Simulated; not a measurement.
# LuH2 (Fm-3m): cost and accuracy of phonon frequencies

Wanted: the same phonon run on LuH2 (Fm-3m) at several levels of theory.

Main program and level: unnamed code; DFT PBEsol, scalar-relativistic, plane waves, PAW; PAW set soft_1, in the first sound run; inputs show where later runs differ.

### 1. The structure

Symmetry: Fm-3m, No. 225, cubic system. The conventional cell has a = 5.033 Å, b = 5.033 Å, c = 5.033 Å, α = 90.00°, β = 90.00°, γ = 90.00°. Nearest to Lu lie 8 H at 2.18 Å. H has 4 Lu at 2.18 Å nearest. Farther neighbours are not listed.

As a file:

```cif
data_structure
_symmetry_space_group_name_H-M 'P 1'
_symmetry_Int_Tables_number 1
_cell_length_a 3.5589
_cell_length_b 3.5589
_cell_length_c 3.5589
_cell_angle_alpha 60.000
_cell_angle_beta 60.000
_cell_angle_gamma 60.000
_cell_volume 31.87
loop_
_atom_site_label
_atom_site_type_symbol
_atom_site_fract_x
_atom_site_fract_y
_atom_site_fract_z
_atom_site_occupancy
Lu1 Lu 0.00000 0.00000 0.00000 1
H2 H 0.25000 0.25000 0.25000 1
H3 H 0.75000 0.75000 0.75000 1
```

### 2. Relaxation

The cell and atoms are relaxed, since residual forces and stress would shift the frequencies.

Contents of input.yaml:

```yaml
crystal:
  lattice:
    - [0.0, 2.5165, 2.5165]
    - [2.5165, 0.0, 2.5165]
    - [2.5165, 2.5165, 0.0]
  atoms:
    - { symbol: Lu, position: [0.0, 0.0, 0.0] }
    - { symbol: H, position: [0.25, 0.25, 0.25] }
    - { symbol: H, position: [0.75, 0.75, 0.75] }
kpoints:
  mp_grid: { grid: [14, 14, 14] }
hamiltonian:
  xc: pbesol
  pseudopotentials: { kind: paw, paw: { folder: soft_1 }, xc_functional: pbe }
scf:
  occupations: { method: gaussian, width: 0.1 }
output:
  forces: true
  stress: true
  eigenvalues: true
relax:
  adjacent_minimum: "off"
  f_tol: 0.005
  max_steps: 80
  cell: { stress_tol: 0.05 }
```

The run is started by

```
dft run input.yaml --threads 4 --pin off --max-ram 16384MiB --backend cpu --events-out ev --progress --plain --runs-dir out
```

Numbers of over 12 decimals in the logs are rounded to 6 here.

Output:

```text
Engine: dft, aarch64-unknown-linux-gnu
Pseudopotentials: kind: paw
Pseudopotential: Lu, paw, valence charge 25, recommended cutoff 420 eV (normal), soft_1/Lu.paw
Pseudopotential: H, paw, valence charge 1, recommended cutoff 420 eV (normal), soft_1/H.paw
Functional definition: PBEsol
  exchange = pbesol_x
  correlation = pbesol_c
Crystal: 3 atoms, lattice volume = 31.873 Å³
Basis set: ecut = 420 eV, 609 PW (Γ), exchange–correlation on 48×48×48 points (8 copies of the dense FFT grid, shifted against one another)
Bands: 18, of which v1, the nominal top of the filled ones, is band 14 counted from 1 (13 counted from 0)
Symmetry: 48 space group operations
Space group: Fm-3m (ITA 225), of the structure as read, at distance tolerance 3.2e-5 Å
k-points: 104 of 2744
Non-local potential: Lu, projectors of the file, l = 0: 3, l = 1: 2, l = 2: 2, l = 3: 3
Non-local potential: H, projectors of the file, l = 0: 2, l = 1: 1
PAW form: soft (Blöchl's): semilocal exchange-correlation on the pseudo side does not see the compensation charge
PAW frozen core: Lu, regenerated for the run's functional, and the local potential with it (the file was generated under x = pbe(κ = 0.804, μ = 0.219515), c = pbe(β = 0.066725))
PAW one-centre angular grid: Lu, 590 points (default); XC on 64 Gauss nodes
PAW one-centre angular grid: H, 110 points (default); XC on 64 Gauss nodes
Initial density: superposition of atomic densities (chi_scale 0.1, normalization cell, long waves kept (reshape's long-wave potential 0.00 eV rms))
Initial wavefunctions: pseudopotential atomic-orbital guess
Functional: x = pbesol(κ = 0.804, μ = 0.123457), c = pbesol(β = 0.046)
SCF iter   1: F=—  HF=-14646.277419 eV  |F-HF|=—  |Δ(HF+E_count)|=         —  Δρ=8.61e-2  dr2=1.98e0  ethr=3.10e-3  ⟨swp⟩=5.4  Hψ=10978  notcnv=0
preconditioner: auto → Kerker (q_TF=auto, 2.654 Å⁻¹)  [metal: Δε(μ)=0.056 eV  Ē_g=13.057 eV  σ=0.100 eV  W_gap=0.30  n_scr=14 (ndim 8)  ℏωp=32.9 eV  f_vac=0.000  D(μ)=0.64/eV (n_scr^D=0)]
SCF iter   2: F=—  HF=-14645.814831 eV  |F-HF|=—  |Δ(HF+E_count)|=   4.63e-1  Δρ=3.79e-2  dr2=4.51e-1  ethr=3.10e-3  ⟨swp⟩=3.5  Hψ=5445  notcnv=0  defer=43
SCF iter   3: F=—  HF=-14645.645876 eV  |F-HF|=—  |Δ(HF+E_count)|=   1.69e-1  Δρ=2.67e-2  dr2=2.44e-1  ethr=1.67e-3  ⟨swp⟩=3.7  Hψ=5234  notcnv=0  defer=43
SCF iter   4: F=—  HF=-14645.542966 eV  |F-HF|=—  |Δ(HF+E_count)|=   1.03e-1  Δρ=8.16e-3  dr2=1.17e-2  ethr=9.04e-4  ⟨swp⟩=3.1  Hψ=5075  notcnv=0  defer=43
SCF iter   5: F=—  HF=-14645.551697 eV  |F-HF|=—  |Δ(HF+E_count)|=   8.73e-3  Δρ=3.17e-3  dr2=2.41e-3  ethr=4.35e-5  ⟨swp⟩=3.0  Hψ=6226  notcnv=0  defer=43
SCF iter   6: F=—  HF=-14645.549702 eV  |F-HF|=—  |Δ(HF+E_count)|=   2.00e-3  Δρ=5.10e-4  dr2=9.03e-5  ethr=8.92e-6  ⟨swp⟩=3.2  Hψ=4257  notcnv=0  defer=43
SCF iter   7: F=—  HF=-14645.549662 eV  |F-HF|=—  |Δ(HF+E_count)|=   3.96e-5  Δρ=1.91e-4  dr2=1.40e-5  ethr=3.34e-7  ⟨swp⟩=3.1  Hψ=4506  notcnv=0  defer=43
SCF iter   8: F=—  HF=-14645.549664 eV  |F-HF|=—  |Δ(HF+E_count)|=   1.84e-6  Δρ=5.62e-5  dr2=1.16e-6  ethr=5.20e-8  ⟨swp⟩=2.3  Hψ=3380  notcnv=0  defer=43
SCF iter   9: F=-14645.549664 eV  HF=-14645.549664 eV  |F-HF|=6.53e-8  |Δ(HF+E_count)|=   8.99e-8  Δρ=1.16e-5  dr2=2.55e-8  ethr=3.70e-10  ⟨swp⟩=10.9  Hψ=15189  notcnv=0
SCF 1 converged in 9 iterations: F = -14645.549664 eV  dr2 = 2.55e-8
  greatest PAW one-centre occupation: 0.998 electrons in one spin orbital (limit 2), on the Lu atom at site 0 (counted from 0), in its partial waves of l = 0
relax step   1: F+E_penalty+E_count = -14645.54966371 eV  Δ(F+E_penalty+E_count) = +0.000e0 eV  max|allowed force component| = 8.207e-20 eV/Å  Δτ_max = 0.0000 Å  P = -4.073 GPa  Ω = 31.873 Å³  (9 SCF iters, dr2 threshold 1.00e-7 eV, accepted)
Crystal: 3 atoms, lattice volume = 27.865 Å³
Basis set: ecut = 420 eV, 537 PW (Γ), exchange–correlation on 48×48×48 points (8 copies of the dense FFT grid, shifted against one another)
Initial density: handed on by an earlier stage of this run
Initial wavefunctions: those handed on with the density
iter 1 solved again at ethr=2.25e-4 eV; its pass at ethr=3.10e-3 eV (dr2=6.08e-2 eV) is discarded
SCF iter   1: F=—  HF=-14645.516635 eV  |F-HF|=—  |Δ(HF+E_count)|=         —  Δρ=1.69e-2  dr2=5.96e-2  ethr=2.25e-4  ⟨swp⟩=1.7  Hψ=16014  notcnv=0
preconditioner: auto → Kerker (q_TF=auto, 2.714 Å⁻¹)  [metal: Δε(μ)=0.063 eV  Ē_g=14.427 eV  σ=0.100 eV  W_gap=0.34  n_scr=14 (ndim 8)  ℏωp=35.2 eV  f_vac=0.000  D(μ)=0.67/eV (n_scr^D=0)]
SCF iter   2: F=—  HF=-14645.501765 eV  |F-HF|=—  |Δ(HF+E_count)|=   1.49e-2  Δρ=7.16e-3  dr2=1.28e-2  ethr=2.21e-4  ⟨swp⟩=4.0  Hψ=4889  notcnv=0
SCF iter   3: F=—  HF=-14645.496128 eV  |F-HF|=—  |Δ(HF+E_count)|=   5.64e-3  Δρ=5.67e-3  dr2=8.02e-3  ethr=4.76e-5  ⟨swp⟩=2.9  Hψ=4912  notcnv=0  defer=30
SCF iter   4: F=—  HF=-14645.492570 eV  |F-HF|=—  |Δ(HF+E_count)|=   3.56e-3  Δρ=1.57e-3  dr2=4.94e-4  ethr=2.97e-5  ⟨swp⟩=3.2  Hψ=4306  notcnv=0  defer=37
SCF iter   5: F=—  HF=-14645.492665 eV  |F-HF|=—  |Δ(HF+E_count)|=   9.53e-5  Δρ=4.66e-4  dr2=4.03e-5  ethr=1.83e-6  ⟨swp⟩=3.2  Hψ=4324  notcnv=0  defer=25
SCF iter   6: F=—  HF=-14645.492737 eV  |F-HF|=—  |Δ(HF+E_count)|=   7.24e-5  Δρ=1.66e-4  dr2=9.59e-6  ethr=1.49e-7  ⟨swp⟩=2.7  Hψ=3444  notcnv=0  defer=25
SCF iter   7: F=—  HF=-14645.492740 eV  |F-HF|=—  |Δ(HF+E_count)|=   2.41e-6  Δρ=4.61e-5  dr2=7.43e-7  ethr=3.55e-8  ⟨swp⟩=2.9  Hψ=3713  notcnv=0  defer=25
SCF iter   8: F=-14645.492740 eV  HF=-14645.492740 eV  |F-HF|=4.90e-9  |Δ(HF+E_count)|=   1.22e-7  Δρ=1.12e-5  dr2=2.62e-8  ethr=1.11e-9  ⟨swp⟩=10.5  Hψ=12186  notcnv=0
SCF 2 converged in 8 iterations: F = -14645.492740 eV  dr2 = 2.62e-8
relax step   2: F+E_penalty+E_count = -14645.49273967 eV  Δ(F+E_penalty+E_count) = +5.692e-2 eV  max|allowed force component| = 2.361e-18 eV/Å  Δτ_max = 0.0000 Å  P = +10.422 GPa  Ω = 27.865 Å³  energy of the carried Pulay correction = +3.421e-3 eV  (8 SCF iters, dr2 threshold 3.00e-7 eV, rejected (line search))
Crystal: 3 atoms, lattice volume = 30.635 Å³
iter 1 solved again at ethr=1.37e-4 eV; its pass at ethr=3.10e-3 eV (dr2=3.69e-2 eV) is discarded
SCF iter   1: F=—  HF=-14645.583779 eV  |F-HF|=—  |Δ(HF+E_count)|=         —  Δρ=1.23e-2  dr2=3.68e-2  ethr=1.37e-4  ⟨swp⟩=2.0  Hψ=15405  notcnv=0
preconditioner: auto → Kerker (q_TF=auto, 2.671 Å⁻¹)  [metal: Δε(μ)=0.082 eV  Ē_g=14.561 eV  σ=0.100 eV  W_gap=0.43  n_scr=14 (ndim 8)  ℏωp=33.5 eV  f_vac=0.000  D(μ)=0.73/eV (n_scr^D=0)]
SCF iter   2: F=—  HF=-14645.574130 eV  |F-HF|=—  |Δ(HF+E_count)|=   9.65e-3  Δρ=5.34e-3  dr2=8.48e-3  ethr=1.36e-4  ⟨swp⟩=3.8  Hψ=4479  notcnv=0
SCF iter   3: F=—  HF=-14645.570669 eV  |F-HF|=—  |Δ(HF+E_count)|=   3.46e-3  Δρ=3.85e-3  dr2=4.47e-3  ethr=3.14e-5  ⟨swp⟩=2.6  Hψ=4337  notcnv=0
SCF iter   4: F=—  HF=-14645.568800 eV  |F-HF|=—  |Δ(HF+E_count)|=   1.87e-3  Δρ=1.16e-3  dr2=2.96e-4  ethr=1.66e-5  ⟨swp⟩=2.6  Hψ=3863  notcnv=0
SCF iter   5: F=—  HF=-14645.568846 eV  |F-HF|=—  |Δ(HF+E_count)|=   4.60e-5  Δρ=4.20e-4  dr2=3.25e-5  ethr=1.09e-6  ⟨swp⟩=3.0  Hψ=3875  notcnv=0  defer=5
SCF iter   6: F=—  HF=-14645.568893 eV  |F-HF|=—  |Δ(HF+E_count)|=   4.65e-5  Δρ=1.15e-4  dr2=5.88e-6  ethr=1.20e-7  ⟨swp⟩=2.4  Hψ=3287  notcnv=0  defer=10
SCF iter   7: F=—  HF=-14645.568895 eV  |F-HF|=—  |Δ(HF+E_count)|=   1.91e-6  Δρ=3.17e-5  dr2=3.47e-7  ethr=2.18e-8  ⟨swp⟩=3.5  Hψ=4256  notcnv=0  defer=10
SCF iter   8: F=—  HF=-14645.568895 eV  |F-HF|=—  |Δ(HF+E_count)|=   3.57e-7  Δρ=7.27e-6  dr2=1.41e-8  ethr=1.28e-9  ⟨swp⟩=2.3  Hψ=3261  notcnv=0  defer=10
SCF iter   9: F=—  HF=-14645.568895 eV  |F-HF|=—  |Δ(HF+E_count)|=   1.00e-9  Δρ=8.47e-7  dr2=1.40e-10  ethr=5.22e-11  ⟨swp⟩=2.1  Hψ=3211  notcnv=0  defer=10
SCF iter  10: F=-14645.568895 eV  HF=-14645.568895 eV  |F-HF|=3.64e-12  |Δ(HF+E_count)|=  1.35e-10  Δρ=1.86e-7  dr2=5.03e-12  ethr=1.00e-12  ⟨swp⟩=12.7  Hψ=15574  notcnv=0
SCF 3 converged in 10 iterations: F = -14645.568895 eV  dr2 = 5.03e-12
relax step   3: F+E_penalty+E_count = -14645.56889505 eV  Δ(F+E_penalty+E_count) = -1.923e-2 eV  max|allowed force component| = 2.211e-18 eV/Å  Δτ_max = 0.0000 Å  P = -0.530 GPa  Ω = 30.635 Å³  energy of the carried Pulay correction = +1.010e-3 eV  (10 SCF iters, accepted)
[...]
relax step   4: F+E_penalty+E_count = -14645.56930598 eV  Δ(F+E_penalty+E_count) = -4.109e-4 eV  max|allowed force component| = 1.494e-18 eV/Å  Δτ_max = 0.0000 Å  P = -0.015 GPa  Ω = 30.473 Å³  energy of the carried Pulay correction = +1.145e-3 eV  (5 SCF iters, dr2 threshold 3.00e-7 eV, accepted)
Initial wavefunctions: pseudopotential atomic-orbital guess (no wavefunctions were taken with the density)
iter 1 solved again at ethr=1.89e-8 eV; its pass at ethr=3.10e-3 eV (dr2=5.11e-6 eV) is discarded
SCF iter   1: F=—  HF=-14645.568189 eV  |F-HF|=—  |Δ(HF+E_count)|=         —  Δρ=1.02e-4  dr2=5.07e-7  ethr=1.89e-8  ⟨swp⟩=5.9  Hψ=20300  notcnv=0
preconditioner: auto → Kerker (q_TF=auto, 2.674 Å⁻¹)  [metal: Δε(μ)=0.079 eV  Ē_g=14.399 eV  σ=0.100 eV  W_gap=0.42  n_scr=14 (ndim 8)  ℏωp=33.6 eV  f_vac=0.000  D(μ)=0.71/eV (n_scr^D=0)]
SCF iter   2: F=—  HF=-14645.568194 eV  |F-HF|=—  |Δ(HF+E_count)|=   5.23e-6  Δρ=7.29e-5  dr2=5.80e-7  ethr=1.88e-9  ⟨swp⟩=3.6  Hψ=4507  notcnv=0
SCF iter   3: F=—  HF=-14645.568194 eV  |F-HF|=—  |Δ(HF+E_count)|=   2.69e-7  Δρ=2.86e-5  dr2=5.77e-8  ethr=1.88e-9  ⟨swp⟩=3.0  Hψ=3975  notcnv=0
SCF iter   4: F=—  HF=-14645.568194 eV  |F-HF|=—  |Δ(HF+E_count)|=   2.89e-8  Δρ=6.12e-6  dr2=4.29e-9  ethr=2.14e-10  ⟨swp⟩=3.3  Hψ=4389  notcnv=0
SCF iter   5: F=—  HF=-14645.568194 eV  |F-HF|=—  |Δ(HF+E_count)|=   1.62e-8  Δρ=1.79e-6  dr2=7.39e-10  ethr=1.59e-11  ⟨swp⟩=3.3  Hψ=4173  notcnv=0
SCF iter   6: F=—  HF=-14645.568194 eV  |F-HF|=—  |Δ(HF+E_count)|=  3.57e-10  Δρ=5.45e-7  dr2=1.38e-10  ethr=2.74e-12  ⟨swp⟩=2.3  Hψ=3289  notcnv=0
SCF iter   7: F=-14645.568194 eV  HF=-14645.568194 eV  |F-HF|=1.64e-11  |Δ(HF+E_count)|=  2.73e-11  Δρ=1.91e-7  dr2=1.58e-11  ethr=1.00e-12  ⟨swp⟩=9.1  Hψ=12778  notcnv=0
SCF 5 converged in 7 iterations: F = -14645.568194 eV  dr2 = 1.58e-11
relax step   5: F+E_penalty+E_count = -14645.56819415 eV  Δ(F+E_penalty+E_count) = +1.112e-3 eV  max|allowed force component| = 1.409e-18 eV/Å  Δτ_max = 0.0000 Å  P = -0.026 GPa  Ω = 30.473 Å³  stress off target by 2.61e-2 GPa  SCF on the basis re-selected at this cell (its energy is not comparable with the rows above)  (7 SCF iters)
basis re-selected at this cell: Δ(F+E_penalty+E_count) = +1.112e-3 eV, ΔP = -0.011 GPa vs the last step (what re-selecting the basis moved, of the pressure what is left beyond the Pulay correction that the steps carried, after the strain that the cell walked since its last selection, with what the two solves' SCF thresholds leave and, on support functions, any second-order correction that the steps lacked; it is no m [...]
SCF converged after 7 iterations
Free energy (F): -14645.568194 eV
Harris-Foulkes:  -14645.568194 eV  (|F-HF|=1.64e-11)
Internal energy: -14645.564645 eV  (E = F + TS)
E sigma→0 (E₀):  -14645.566420 eV
Entropy (-TS):   -0.003549 eV (-1.183 meV/atom)
Fermi energy:    13.759903 eV
--- Per-component energies (eV) ---
  E_band       = 11.193834
  E_kinetic    = 449.964459
  E_local      = -6800.049495  (includes V_loc(G=0)·N_el)
  E_nonlocal   = 684.421437
  E_hartree    = 2840.373273
  E_xc         = -226.283595
  E_vxc        = -278.198802  (∫ρ·V_xc dr)
  E_paw        = -7301.200067  (= ΣΔE_a)
  E_vpaw       = 274.311809  (= ΣTr[D̂ρ^β])
  E_aug_tail   = -0.001990  (compensation charges beyond the density's cutoff)
  E_ewald      = -4293.980552
  E_core_change = 1.191885  (= ΣΔE_core)
  E_smearing   = -0.003549  (= −TS)
  E_closure    = -0.000000  (closes the sum)
  Σ components = -14645.568194   (vs F -14645.568194, Δ=0.00e0)
--- Forces (eV/Å), atoms counted from 1 ---
  atom   1  Lu    -0.00000000     0.00000000    -0.00000000
  atom   2  H     -0.00000000     0.00000000     0.00000000
  atom   3  H      0.00000000    -0.00000000    -0.00000000
  max |Σ_I F_I| component: 1.31e-19 eV/Å
--- Stress (GPa, compression-positive) ---
       -0.026125      -0.000000       0.000000
        0.000000      -0.026125       0.000000
        0.000000      -0.000000      -0.026125
  P = ⅓ Tr σ = -0.0261 GPa (-0.261 kbar)
--- Band table (eV; the first three rows and the last of 104) ---
  k-point 0: bands = [... 10 lower, 9.0785, 9.0785, 13.4622, 15.1892, 15.1892, 15.1892, 18.1629, 18.1629]
  k-point 1: bands = [... 10 lower, 9.0739, 9.0786, 12.8204, 15.2608, 15.2608, 15.9790, 18.0725, 18.0725]
  k-point 2: bands = [... 10 lower, 9.0618, 9.0790, 11.8753, 15.4363, 15.4363, 17.3238, 17.8951, 17.8951]
  k-point 103: bands = [... 10 lower, 9.0416, 9.2811, 9.4944, 12.5325, 15.7834, 20.1050, 20.4831, 20.6153]
--- Relaxed structure (4 steps of the walk, 3 accepted, 1 SCFs on fresh bases) ---
  F+E_penalty+E_count = -14645.56819415 eV   max|allowed force component| = 1.409e-18 eV/Å   (the final SCF, on the basis selected at the relaxed cell)
  cell:  # Å, volume = 30.4730 Å³
    - [0, 2.479106, 2.479106]
    - [2.479106, 0, 2.479106]
    - [2.479106, 2.479106, 0]
  atoms:
    - { symbol: Lu, position: [0, 0, 0] }
    - { symbol: H, position: [0.25, 0.25, 0.25] }
    - { symbol: H, position: [0.75, 0.75, 0.75] }
```

Run time: 7.6 s. Hardware: 4 threads of Arm Neoverse V1, shared host; peak memory 0.37 GiB; 27 s of CPU time.

Step by step:

| step | energy less that of the first step (eV) | largest force component (eV/Å) | pressure (GPa) | volume (Å³) |
| --- | --- | --- | --- | --- |
| 1 | 0.0000 | 0.0000 | -4.07 | 31.87 |
| 2 | 0.0569 | 0.0000 | 10.42 | 27.87 |
| 3 | -0.0192 | 0.0000 | -0.53 | 30.63 |
| 4 | -0.0196 | 0.0000 | -0.02 | 30.47 |
| 5* | -0.0185 | 0.0000 | -0.03 | 30.47 |

Relaxation steps marked * repeat the geometry before them on a plane-wave basis chosen anew for their cell, so energy and pressure can jump there. Relaxation step 2 was tried and not accepted.

The run keeps the 48 symmetry operations that it works with, so distortions that break them were not tested.

```csv
"conventional cell, symmetrised",before,after,change
a (Å),5.033,4.958,-1.5 %
b (Å),5.033,4.958,-1.5 %
c (Å),5.033,4.958,-1.5 %
volume (Å³/atom),10.62,10.16,-4.4 %
```

Final coordinates:

```xyz
3
Lattice="0.0000 2.4791 2.4791 2.4791 0.0000 2.4791 2.4791 2.4791 0.0000" Properties=species:S:1:pos:R:3 pbc="T T T"
Lu    0.0000    0.0000    0.0000
H     1.2396    1.2396    1.2396
H     3.7187    3.7187    3.7187
```

Numbers from this step:

```yaml
pressure: -0.02612 GPa
volume_per_atom: 10.16 Å³
gap_on_the_k_mesh: 0 eV
```

In this step the volume went from 10.62 to 10.16 Å³/atom.

### 3. Tight relaxation

Phonons need a cell at rest on their own settings, so the relaxation is repeated with tight tolerances on forces and stress on the k mesh and occupations of the first response run.

input.yaml, the sections that differ from step 2:

```yaml
crystal:
  lattice:
    - [0.0, 2.4791056885, 2.4791056885]
    - [2.4791056885, 0.0, 2.4791056885]
    - [2.4791056885, 2.4791056885, 0.0]
  atoms:
    - { symbol: Lu, position: [0.0, 0.0, 0.0] }
    - { symbol: H, position: [0.25, 0.25, 0.25] }
    - { symbol: H, position: [0.75, 0.75, 0.75] }
kpoints:
  mp_grid: { grid: [16, 16, 16] }
scf:
  occupations: { method: methfessel_paxton, width: 0.2 }
relax:
  adjacent_minimum: "off"
  f_tol: 0.001
  max_steps: 60
  cell: { stress_tol: 0.01 }
# hamiltonian, output: as in step 2
```

Output:

```text
[...]
Crystal: 3 atoms, lattice volume = 30.473 Å³
Basis set: ecut = 420 eV, 609 PW (Γ), exchange–correlation on 48×48×48 points (8 copies of the dense FFT grid, shifted against one another)
Bands: 18, of which v1, the nominal top of the filled ones, is band 14 counted from 1 (13 counted from 0)
Symmetry: 48 space group operations
[...]
k-points: 145 of 4096
[...]
k-point 144: bands = [... 10 lower, 9.0478, 9.3875, 9.3875, 12.6438, 15.6065, 20.1141, 20.5689, 20.5689]
--- Relaxed structure (3 steps of the walk, 2 accepted, 1 SCFs on fresh bases) ---
[...]
cell:  # Å, volume = 30.4601 Å³
    - [0, 2.478757, 2.478757]
    - [2.478757, 0, 2.478757]
    - [2.478757, 2.478757, 0]
  atoms:
    - { symbol: Lu, position: [0, 0, 0] }
    - { symbol: H, position: [0.25, 0.25, 0.25] }
    - { symbol: H, position: [0.75, 0.75, 0.75] }
[key lines of the parts left out:]
SCF converged after 5 iterations
Free energy (F): -14645.567907 eV
Fermi energy:    13.778814 eV
P = ⅓ Tr σ = 0.0005 GPa (0.005 kbar)
```

Wall time 7.8 s (4 threads); peak memory 0.39 GiB.

Little changed from the start: no atom moved by 0.005 Å and no cell edge by 0.1 %.

This step gave:

- pressure: 5.42e-4 GPa
- volume per atom: 10.15 Å³

The forces vanish by symmetry and the pressure is 0.001 GPa, within the tolerances set. The cell now holds 10.15 Å³/atom.

(Continued in part 2 of 3.)

[Logs are printed without paths, hosts, clocks, repeated set-up lines and the standing remarks that a program may print on its own settings, such as how far it seeks lower states.]

[Hosts, paths, dates, database ids (printed as entryN), source tags and the programs' standing remarks are cut or masked in the printed files.]
